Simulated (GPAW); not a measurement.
**Angle-resolved view of the (001) face of hcp Mg (6-atom slab)**

Aim: the bands that angle-resolved photoemission would see on the (001) face of hcp Mg (6-atom slab), and the vacuum level.

What experiments report for this system:
- Work function, clean Mg(0001) work function: 3.84 eV (clean Mg surface, quoted literature value; literature value quoted for comparison; surface orientation of the measured sample not stated explicitly). Quoted in “O adsorption and incipient oxidation of the Mg(0001) surface”, 2003, arxiv:cond-mat/0307038.
- Relaxation, expansion of first interlayer distance relative to bulk spacing: 1.7 % (clean Mg(0001), quoted literature value; literature value quoted for comparison; temperature not stated). Quoted in “O adsorption and incipient oxidation of the Mg(0001) surface”, 2003, arxiv:cond-mat/0307038.

Program: GPAW 26.7.0. Level of theory: DFT, PBEsol, PAW datasets of GPAW, plane waves, scalar-relativistic. Results are calculated unless marked as measured.

### Step 1. The starting structure

The cell holds 6 atoms: 6 Mg. Its edges and angles: a = 3.209 Å, b = 3.209 Å, c = 29.026 Å, α = 90.0°, β = 90.0°, γ = 120.0°. It derives from Mg. How the cell was made: stoichiometric; both faces alike. Regions: L1, 1 atom (1 Mg); L2, 1 atom (1 Mg); L3, 1 atom (1 Mg); rest, 3 atoms (3 Mg). Vacuum lies along c.

As a file:

```cif
data_structure
_symmetry_space_group_name_H-M 'P 1'
_symmetry_Int_Tables_number 1
_cell_length_a 3.2093
_cell_length_b 3.2093
_cell_length_c 29.0257
_cell_angle_alpha 90.000
_cell_angle_beta 90.000
_cell_angle_gamma 120.000
_cell_volume 258.90
loop_
_atom_site_label
_atom_site_type_symbol
_atom_site_fract_x
_atom_site_fract_y
_atom_site_fract_z
_atom_site_occupancy
Mg1 Mg 0.33334 0.66666 0.72240 1
Mg2 Mg 0.66666 0.33334 0.63287 1
Mg3 Mg 0.33333 0.66667 0.54488 1
Mg4 Mg 0.66667 0.33333 0.45512 1
Mg5 Mg 0.33334 0.66666 0.36713 1
Mg6 Mg 0.66666 0.33334 0.27760 1
```

### Step 2. Layer-resolved bands, DOS and potential

The main run: bands along the zone's path, each state's share in the top and middle regions, the DOS and the planar potential.

run.py

```python
import json
import numpy as np
from ase import Atoms
from ase.parallel import paropen
from gpaw import GPAW, PW, FermiDirac, Mixer, MixerDif, setup_paths

setup_paths.insert(0, '.')
atoms = Atoms(['Mg', 'Mg', 'Mg', 'Mg', 'Mg', 'Mg'],
              cell=[[3.2093, 0.0, 0.0], [-1.60465, 2.779335, 0.0], [0.0, 0.0, 29.02575]],
              scaled_positions=[[0.333335, 0.666665, 0.722397], [0.666665, 0.333335, 0.632874], [0.333333, 0.666667, 0.544877], [0.666667, 0.333333, 0.455123], [0.333335, 0.666665, 0.367126], [0.666665, 0.333335, 0.277603]],
              pbc=(True, True, True))
params = dict(mode=PW(420),
              xc='PBEsol',
              kpts={'size': (12, 12, 1), 'gamma': True},
              occupations=FermiDirac(0.05),
              nbands=-9,
              maxiter=200,
              txt='gs.txt',
              mixer=Mixer(0.05, 8, 80))
atoms.calc = calc = GPAW(**params)
atoms.get_potential_energy()
ef = calc.get_fermi_level()
nk, ns = len(calc.get_ibz_k_points()), calc.get_number_of_spins()
out = dict(free=atoms.get_potential_energy(force_consistent=True), ef=ef, nel=calc.get_number_of_electrons(), cell=atoms.cell[:], frac=atoms.get_scaled_positions(wrap=False),
           eig=[[calc.get_eigenvalues(k, s) for k in range(nk)] for s in range(ns)], forces=atoms.get_forces(apply_constraint=False))
out['v'] = calc.get_electrostatic_potential().mean(axis=(0, 1))
out['site_potential'] = calc.get_atomic_electrostatic_potentials()
dos = calc.dos(shift_fermi_level=False)
e = ef + np.arange(-30, 12, 0.05)
out['e'], out['dos'] = e - ef, dos.raw_dos(e, width=0.15)
kpts = [[0.333333, 0.333333, 0.0], [0.316667, 0.316667, 0.0], [0.3, 0.3, 0.0], [0.283333, 0.283333, 0.0], ..., [0.35, 0.3, 0.0]]  # list cut here
bands = calc.fixed_density(kpts=kpts, symmetry='off', txt='bands.txt', convergence={'bands': -2})
out['band_e'] = [[bands.get_eigenvalues(k, s) for k in range(len(kpts))] for s in range(ns)]
bands.write('bands.gpw', mode='all')
with paropen('out.json', 'w') as f:
    json.dump(out, f, default=lambda a: a.tolist())
```

Launch:

```sh
$ gpaw-setup -f PBEsol Mg > setup.log
$ OMP_NUM_THREADS=1 mpirun -n 4 gpaw python run.py > run.log
```

Numbers of over 12 decimals in the logs are rounded to 6 here.

Log:

```text
__  _  _
 | _ |_)|_||  |
 |__||  | ||/\| - 26.7.0

units:  Angstrom and eV
cores:  4
OpenMP: True

Versions:

Paths:

Git-hashes:

OMP_NUM_THREADS: 1

Environment variables:
  GPAW_CPUPY:          False
  GPAW_DEBUG:          False
  GPAW_MPI_BACKEND:    cgpaw
  GPAW_MPI_OPTIONS:    None
  GPAW_NO_C_EXTENSION: False
  GPAW_NO_GPU_MPI:     False
  GPAW_TRACE:          False
  GPAW_USE_GPUS:       False

Input parameters:
  mode=PW(ecut=420.0),
  kpts=MonkhorstPack(size=(12, 12, 1), gamma=True),
  maxiter=200,
  mixer=Pulay(name='pulay', nmaxold=8, beta=0.05, weight=80, sigma=0.015, g_ss=None),
  nbands=-9,
  occupations=Occupations(name='fermi-dirac', width=0.05, fixmagmom=False),
  xc=XC(name='PBEsol')

Diagonalizing LCAO Hamiltonian
Converting LCAO to pw mode

        Mg

           Mg

        Mg

           Mg

        Mg

           Mg

Atoms  # Å, Bohr magnetons
|   | symbol |         x |        y |         z |    initial magnetic moments |
|---|--------|-----------|----------|-----------|-----------------------------|
| 0 |     Mg |  0.000008 | 1.852885 | 20.968115 | ( 0.0000,  0.0000,  0.0000) |
| 1 |     Mg |  1.604642 | 0.926450 | 18.369643 | ( 0.0000,  0.0000,  0.0000) |
| 2 |     Mg | -0.000002 | 1.852891 | 15.815464 | ( 0.0000,  0.0000,  0.0000) |
| 3 |     Mg |  1.604652 | 0.926444 | 13.210286 | ( 0.0000,  0.0000,  0.0000) |
| 4 |     Mg |  0.000008 | 1.852885 | 10.656107 | ( 0.0000,  0.0000,  0.0000) |
| 5 |     Mg |  1.604642 | 0.926450 |  8.057635 | ( 0.0000,  0.0000,  0.0000) |

Unit cell  # Å
| periodic |         x |        y |         z |   lengths |     angles |
|----------|-----------|----------|-----------|-----------|------------|
|      yes |  3.209300 | 0.000000 |  0.000000 |  3.209300 |  90.000000 |
|      yes | -1.604650 | 2.779335 |  0.000000 |  3.209300 |  90.000000 |
|      yes |  0.000000 | 0.000000 | 29.025750 | 29.025750 | 120.000003 |

Number of symmetries: 2
Symmetry operations  # r_c * U_cc + t_c -> r_c
|   | kind |            matrix            |
|---|------|------------------------------|
| 0 |  E   |  1, 0, 0,  0, 1, 0,  0, 0, 1 |
| 1 |  i   | -1, 0, 0,  0,-1, 0,  0, 0,-1 |

BZ-sampling:
  Number of BZ points: 144
  Number of IBZ points: 74

  Monkhorst-Pack size: [12, 12, 1]
  Monkhorst-Pack shift: [0.041667, 0.041667, 0.0]

K-points  # in reciprocal-cell coordinates
|     |                                coordinates |     weight |
|-----|--------------------------------------------|------------|
|   0 | ( -0.00000000,  -0.00000000,   0.00000000) | 0.00694444 |
|   1 | ( -0.00000000,   0.08333333,   0.00000000) | 0.01388889 |
|   2 | ( -0.00000000,   0.16666667,   0.00000000) | 0.01388889 |
|   3 | ( -0.00000000,   0.25000000,   0.00000000) | 0.01388889 |
|   4 | ( -0.00000000,   0.33333333,   0.00000000) | 0.01388889 |
|   5 | ( -0.00000000,   0.41666667,   0.00000000) | 0.01388889 |
|   6 | ( -0.00000000,   0.50000000,   0.00000000) | 0.00694444 |
|   7 | (  0.08333333,  -0.41666667,   0.00000000) | 0.01388889 |
|   8 | (  0.08333333,  -0.33333333,   0.00000000) | 0.01388889 |
|   9 | (  0.08333333,  -0.25000000,   0.00000000) | 0.01388889 |
| ... |                                            |            |
|  73 | (  0.50000000,   0.50000000,   0.00000000) | 0.00694444 |

Plane wave coefficients: 5125
Cutoff: 420.0 eV

Spin-components: 1 (collinear spins)
Bands:           39
Projectors:      30
Spin-degeneracy: 2
Datatype:        complex128

  Storage: CPU
  Wave functions: 236_652_000 bytes (59_163_000 per core)
  Projectors: 121_360_000 bytes (30_340_000 per core)

Parallelization:
  kpt:    4
  domain: 1
  band:   1

Density:
  Valence electrons: 60.0
  Components: 1
  Grid points: [ 16  16 140]
  Charge: 0.0  # |e|

Potential:
  Grid points: [ 16  16 140]

species:
  Mg:
    name:    Magnesium
    Z:       12.0
    valence: 10
    core:    2
    charge:  0.0  # [|e|]
    compensation charges:
      type: gauss
      rc: 0.33  # [Å]
      lmax: 2
    cutoffs:
      filter: 1.86  # [Å]
      core: 0.54  # [Å]
    projectors
    | kind |    occ | energy [eV] | rcut [Å] |
    |------|--------|-------------|----------|
    |   2s |  2.000 |     -79.588 |    1.090 |
    |   3s |  2.000 |      -4.679 |    1.090 |
    |   2p |  6.000 |     -46.550 |    1.085 |
    |   3p |  0.000 |      -1.306 |    1.085 |
    |    d |        |       0.000 |    1.037 |

    Using partial waves for Mg as LCAO basis

Reference energy: -32626.111989  # eV

eigensolver:
  PPCG
  Converge bands: occupied
  niter=2

density mixing:
  Pulay-Mixer
  Linear mixing parameters: 0.05
  Old densities: 8
  Fourier metric: weight=80, sigma=0.015

occupation numbers:
  Fermi-Dirac:
    width: 0.0500  # eV

poisson solver:
  ecut: 3360.0  # eV

xc functional:
  name: PBEsol with 2 nearest neighbor stencil

Initialization done in: 2.974 s

convergence criteria:
- Maximum [total energy] change in last 3 cyles: 0.0005 eV / valence electron
- Maximum integral of absolute [dens]ity change: 0.0001 electrons / valence electron
- Maximum integral of absolute [eigenst]ate change: 4e-08 eV^2 / valence electron
maximum number of iterations: 200

SCF iterations
|iter     |     time |      energy | eigst |  dens |
|---------|----------|-------------|-------|-------|
|iter:   1|       0s |  -10.193454 | -0.06 |       |
|iter:   2|       5s |  -10.158118 | -1.78 | -1.52 |
|iter:   3|      11s |  -10.140056 | -2.64 | -1.56 |
|iter:   4|      17s |  -10.102156 | -2.79 | -1.58 |
|iter:   5|      23s |  -10.106714 | -2.73 | -1.71 |
|iter:   6|      29s |  -10.102272c| -2.54 | -1.92 |
|iter:   7|      35s |  -10.084459c| -3.35 | -2.24 |
|iter:   8|      41s |  -10.083900c| -4.32 | -2.83 |
|iter:   9|      47s |  -10.083578c| -4.32 | -2.88 |
|iter:  10|      52s |  -10.083071c| -4.82 | -3.19 |
|iter:  11|      58s |  -10.083055c| -5.85 | -3.78 |
|iter:  12|      64s |  -10.083060c| -6.21 | -4.02c|
|iter:  13|      70s |  -10.083063c| -6.91 | -4.38c|
|iter:  14|      76s |  -10.083063c| -7.21 | -4.53c|
|iter:  15|      80s |  -10.083063c| -7.67c| -5.37c|

Converged in 15 steps
SCF loop duration: 85.852 s (5.723 s/step)
Energy contributions relative to reference atoms: (reference = -32626.111989)

Energy contributions:
  Kinetic:         -10.576195
  Coulomb:          17.126525
  Zero:             -0.237526
  External:          0.000000
  Xc:              -16.380648
  Entropy:          -0.030436
  Spinorbit:         0.000000
  ----------------------------
  Free energy:     -10.098281
  Extrapolated:    -10.083063

dipole moment: (0.000000, 0.000000, 0.000000)  # |e|*Ang

Fermi level: 0.148
Eigenvalues  # (at kpt = [-0.000, -0.000, 0.000])
| band index |      eig [eV] | occ [0-2] |
|------------|---------------|-----------|
|          0 |       -75.854 |     2.000 |
|        ... |               |           |
|         23 |       -42.542 |     2.000 |
|         24 |        -6.590 |     2.000 |
|         25 |        -6.194 |     2.000 |
|         26 |        -5.528 |     2.000 |
|         27 |        -4.666 |     2.000 |
|         28 |        -3.523 |     2.000 |
|         29 |        -2.168 |     2.000 |
|         30 |        -0.980 |     2.000 |
|         31 |         0.736 |     0.000 |
|         32 |         2.202 |     0.000 |
|         33 |         3.333 |     0.000 |
|         34 |         3.755 |     0.000 |
|         35 |         4.820 |     0.000 |
|         36 |         4.869 |     0.000 |
|         37 |         6.718 |     0.000 |
|         38 |         6.742 |     0.000 |

No gap
No difference between direct/indirect transitions

Forces  # eV/Ang
|        x |        y |        z |
|----------|----------|----------|
|  0.00000 | -0.00000 | -0.01402 |  # Mg   0
|  0.00000 | -0.00000 | -0.00704 |  # Mg   1
|  0.00000 | -0.00000 | -0.06484 |  # Mg   2
| -0.00000 |  0.00000 |  0.06484 |  # Mg   3
| -0.00000 |  0.00000 |  0.00704 |  # Mg   4
| -0.00000 |  0.00000 |  0.01402 |  # Mg   5

Force computation time: 0.593  # s
```

Elapsed: 2.8 min, on 4 MPI ranks of Arm Neoverse V1, shared host; 11 min of CPU time.

Numbers from this step:

```
free energy               : -10.10 eV
Fermi energy              : 0.1476 eV
work function, upper face : 3.768 eV
work function, lower face : 3.768 eV
DOS at the Fermi level    : 3.633 states/eV/cell
```

A(k,E), total over k along the path and E. Zero: Fermi level.

Ten even steps from '_' (0.0 eV⁻¹) to '@' (6.6 eV⁻¹), each cell a mean:
```
++--==%%--..::______..::::::::______..::::::::::..__..::==++
::==++==::____::__________________::....----::..__..::++::::
--====......____::..__________..::______==--::--====--::==--
====++::....______..::::::::::..______::..==::::......==**==
##%%--__..__....____________________::__..::==::--====..--##
@@--....__..__....________________::__....::..--::....--++%%
++::......__..__..::..________::::__....__::--::::--++==****
..::......__..::____..::::::::____....__....========++**==__
__::::....::____::______________::..__......::++**##**--____
____::::..__..____::::......::::____........::==++--..______
____::::......::______......______..........::..____________
______::::....__::..____________::..__::..::::______________
______..::......__::::......::::____::..::::________________
________::::......____......____..::..::::..________________
__________--::....::..________::::..::::::__________________
__________..::::....::::::::::....::::::____________________
____________::--..::..______..::::::--______________________
______________::--....::::::::..::::..______________________
________________::--::::::::::--::__________________________
__________________..::------::..____________________________
____________________________________________________________
____________________________________________________________
```
Columns: k along the path (Å⁻¹) from 0 to 3.09; rows upwards: E (eV) from -7.7 to 2.24.

A(k,E), top over k along the path and E. Zero: Fermi level.

Values in eV⁻¹, 12 rows by 16 columns, each cell a mean:
```
0.51 0.72 0.24 0.22 0.10 0.18 0.29 0.26 0.08 0.19 0.27 0.45 0.28 0.13 0.31 0.48
0.52 0.30 0.19 0.08 0.20 0.23 0.14 0.20 0.25 0.10 0.23 0.48 0.36 0.42 0.41 0.58
0.89 0.24 0.19 0.20 0.08 0.06 0.15 0.10 0.04 0.18 0.18 0.26 0.48 0.48 0.40 0.82
0.27 0.24 0.15 0.19 0.21 0.21 0.10 0.16 0.24 0.17 0.18 0.26 0.43 0.52 0.64 0.36
0.10 0.29 0.20 0.13 0.22 0.11 0.19 0.14 0.16 0.19 0.16 0.22 0.47 0.43 0.28 0.04
0.01 0.20 0.25 0.18 0.10 0.21 0.23 0.23 0.13 0.16 0.20 0.28 0.16 0.07 0.02 0.01
0.01 0.07 0.26 0.23 0.19 0.18 0.08 0.13 0.21 0.17 0.26 0.22 0.02 0.01 0.01 0.01
0.00 0.01 0.16 0.27 0.25 0.12 0.19 0.14 0.18 0.26 0.25 0.06 0.01 0.01 0.00 0.00
0.00 0.00 0.03 0.21 0.27 0.26 0.27 0.27 0.26 0.27 0.12 0.01 0.00 0.00 0.00 0.00
0.00 0.00 0.01 0.05 0.21 0.29 0.27 0.28 0.26 0.13 0.01 0.00 0.00 0.00 0.00 0.00
0.00 0.00 0.00 0.01 0.04 0.15 0.21 0.19 0.08 0.01 0.00 0.00 0.00 0.00 0.00 0.00
0.00 0.00 0.00 0.00 0.01 0.01 0.02 0.01 0.01 0.00 0.00 0.00 0.00 0.00 0.00 0.00
```
Columns: k along the path (Å⁻¹) from 0 to 3.09; rows upwards: E (eV) from -7.7 to 2.24.

A(k,E), middle over k along the path and E. Zero: Fermi level.

Ten even steps from '_' (0.00 eV⁻¹) to '@' (1.24 eV⁻¹), each cell a mean:
```
==--==**--....________......________..::::..::....__..::++==
..==++==..____::__________________....::::::::..__..--++::::
::==--::________::..__________..::______==::..==++++--::::..
==--**::__..______..::::::::::..______....--::....__..--++--
++##--__..__..______________________..__..::==..::::::..--##
@@==....__..__..__________________..____..::::::......==++**
**--......__..__....__________....____..__::::..::==++--==%%
::::::__..____..____..........______..__..__--==++--::++**..
__::::..__::____..______________....__....__--==--++%%==____
__..::::____::____......__......____....__..::**##++..______
____::::..__..::________....______....__..::::..____________
______::::______::..____________::..__..::..::______________
______::..::..____::::......::::____....::::________________
________::::::..______......______....::..::________________
________..::::..__..__________......--..::__________________
__________::..::::__..........__..::..--____________________
____________--....--..______..--::..--______________________
______________--....::------::....--..______________________
________________----..______..::--..________________________
__________________..--==--====::____________________________
________________________..__________________________________
____________________________________________________________
```
Columns: k along the path (Å⁻¹) from 0 to 3.09; rows upwards: E (eV) from -7.7 to 2.24.

(Continued in part 2 of 2.)

[Logs are printed without paths, hosts, clocks, repeated set-up lines and the standing remarks that a program may print on its own settings, such as how far it seeks lower states.]

[Hosts, paths, dates, database ids (printed as entryN), source tags and the programs' standing remarks are cut or masked in the printed files.]

[Maps of the electrostatic potential energy from the unnamed code leave out the sawtooth potential of an applied field or a dipole correction, so their vacuum need not be flat; work functions include it.]
